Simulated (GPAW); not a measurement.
AlHO2 (delta-AlOOH, Pmn2_1), O K edge of atom 3, with 1 H at 1.05 Å, 2 Al at 1.96 Å and 1 Al at 2.03 Å (distorted tetrahedral, site symmetry m). Method: GPAW, LDA, full core hole (charged cell), 32-atom cell with 6.3 Å between holes, 3×3×3 k points, dipole transitions, Gaussian full width 0.9 eV up to 4 eV, rising linearly to 3.5 eV at 25 eV.

```xyz
8
Lattice="2.8320 0.0000 0.0000 0.0000 4.2242 0.0000 0.0000 0.0000 4.7125" Properties=species:S:1:pos:R:3 pbc="T T T"
Al    1.4160    1.1612    2.3562
Al    0.0000    3.0629    0.0000
O     1.4160    4.2208    4.0197
O     0.0000    0.0034    1.6635
O     1.4160    2.1066    0.7351
O     0.0000    2.1176    3.0914
H     1.4160    0.8440    4.6342
H     0.0000    3.3802    2.2780
```

Energy from the lowest empty level; a common scale on which the isotropic spectrum has a mean of 1 over the first 20 eV.

```tsv
E (eV)	curve 1	curve 2	curve 3
-2.00	0.00	0.00	0.00
-1.25	0.00	0.00	0.00
-0.50	0.00	0.00	0.00
0.25	0.02	0.01	0.02
1.00	0.21	0.07	0.19
1.75	0.40	0.16	0.39
2.50	2.39	1.97	2.04
3.25	4.25	4.16	4.72
4.00	2.64	2.64	3.58
4.75	2.23	1.85	3.11
5.50	2.42	1.49	1.78
6.25	2.14	1.47	2.46
7.00	1.86	1.67	2.60
7.75	1.21	1.14	1.99
8.50	0.81	0.77	1.22
9.25	0.56	0.68	0.72
10.00	0.46	0.50	0.50
10.75	0.40	0.34	0.30
11.50	0.30	0.26	0.15
12.25	0.22	0.31	0.09
13.00	0.22	0.47	0.09
13.75	0.27	0.56	0.12
14.50	0.34	0.51	0.19
15.25	0.39	0.43	0.29
16.00	0.41	0.37	0.39
16.75	0.42	0.35	0.47
17.50	0.45	0.37	0.52
18.25	0.47	0.43	0.53
19.00	0.48	0.50	0.54
19.75	0.51	0.56	0.54
20.50	0.54	0.61	0.54
21.25	0.56	0.65	0.54
22.00	0.56	0.66	0.55
22.75	0.52	0.65	0.53
23.50	0.46	0.60	0.48
24.25	0.42	0.55	0.42
25.00	0.41	0.54	0.38
25.75	0.42	0.56	0.37
26.50	0.45	0.60	0.38
27.25	0.48	0.65	0.40
28.00	0.51	0.68	0.43
```

Q: The curves are for the electric vector along different Cartesian axes of the cell as given, averaged over the symmetry-equivalent atoms. Which is which?

Curve 1: along z, main maxima 3.3 eV (4.27), 5.3 eV (2.43) and 21.4 eV (0.57). Curve 2: along x, main maxima 3.4 eV (4.27), 6.9 eV (1.68) and 22.0 eV (0.66). Curve 3: along y, main maxima 3.4 eV (4.85), 6.7 eV (2.70) and 22.0 eV (0.55). A K edge sees empty p states on the absorber. Each direction probes the empty orbitals that point along it. The crystal has 2 inequivalent O sites and not all are shown here, while a measurement adds them all. The holes are only 6.3 Å apart, so the shape is probably not converged with cell size; no larger cell was run here.

Run times and hardware (GPAW, LDA, AlHO2, cutoff 500 eV), all on 4 MPI ranks of Arm Neoverse V2, shared host:

| run | atoms | k-mesh | spectrum's k-mesh | empty bands | core hole | wall time |
| --- | --- | --- | --- | --- | --- | --- |
| SCF | 8 | 9×6×5 | – | – | – | 12 s |
| core-level spectrum | 32 | 3×3×3 | 3×3×3 | 137 | FCH | 3.7 min |

[Banner, clock and machine lines of the logs are left out without a mark of their own.]

[Logs are printed without paths, hosts, clocks, repeated set-up lines and the standing remarks that a program may print on its own settings, such as how far it seeks lower states.]

[Hosts, paths, dates, database ids (printed as entryN), source tags and the programs' standing remarks are cut or masked in the printed files.]

[Lists of maxima count a maximum above −3 eV only where it reaches 4 % of the highest in the window and stands out from its surroundings by 2 % of it (1.5 % where it reaches 55 %); shoulders and weaker maxima are passed over, and of the rest the first, up to two pre-edge ones and the few strongest are named.]
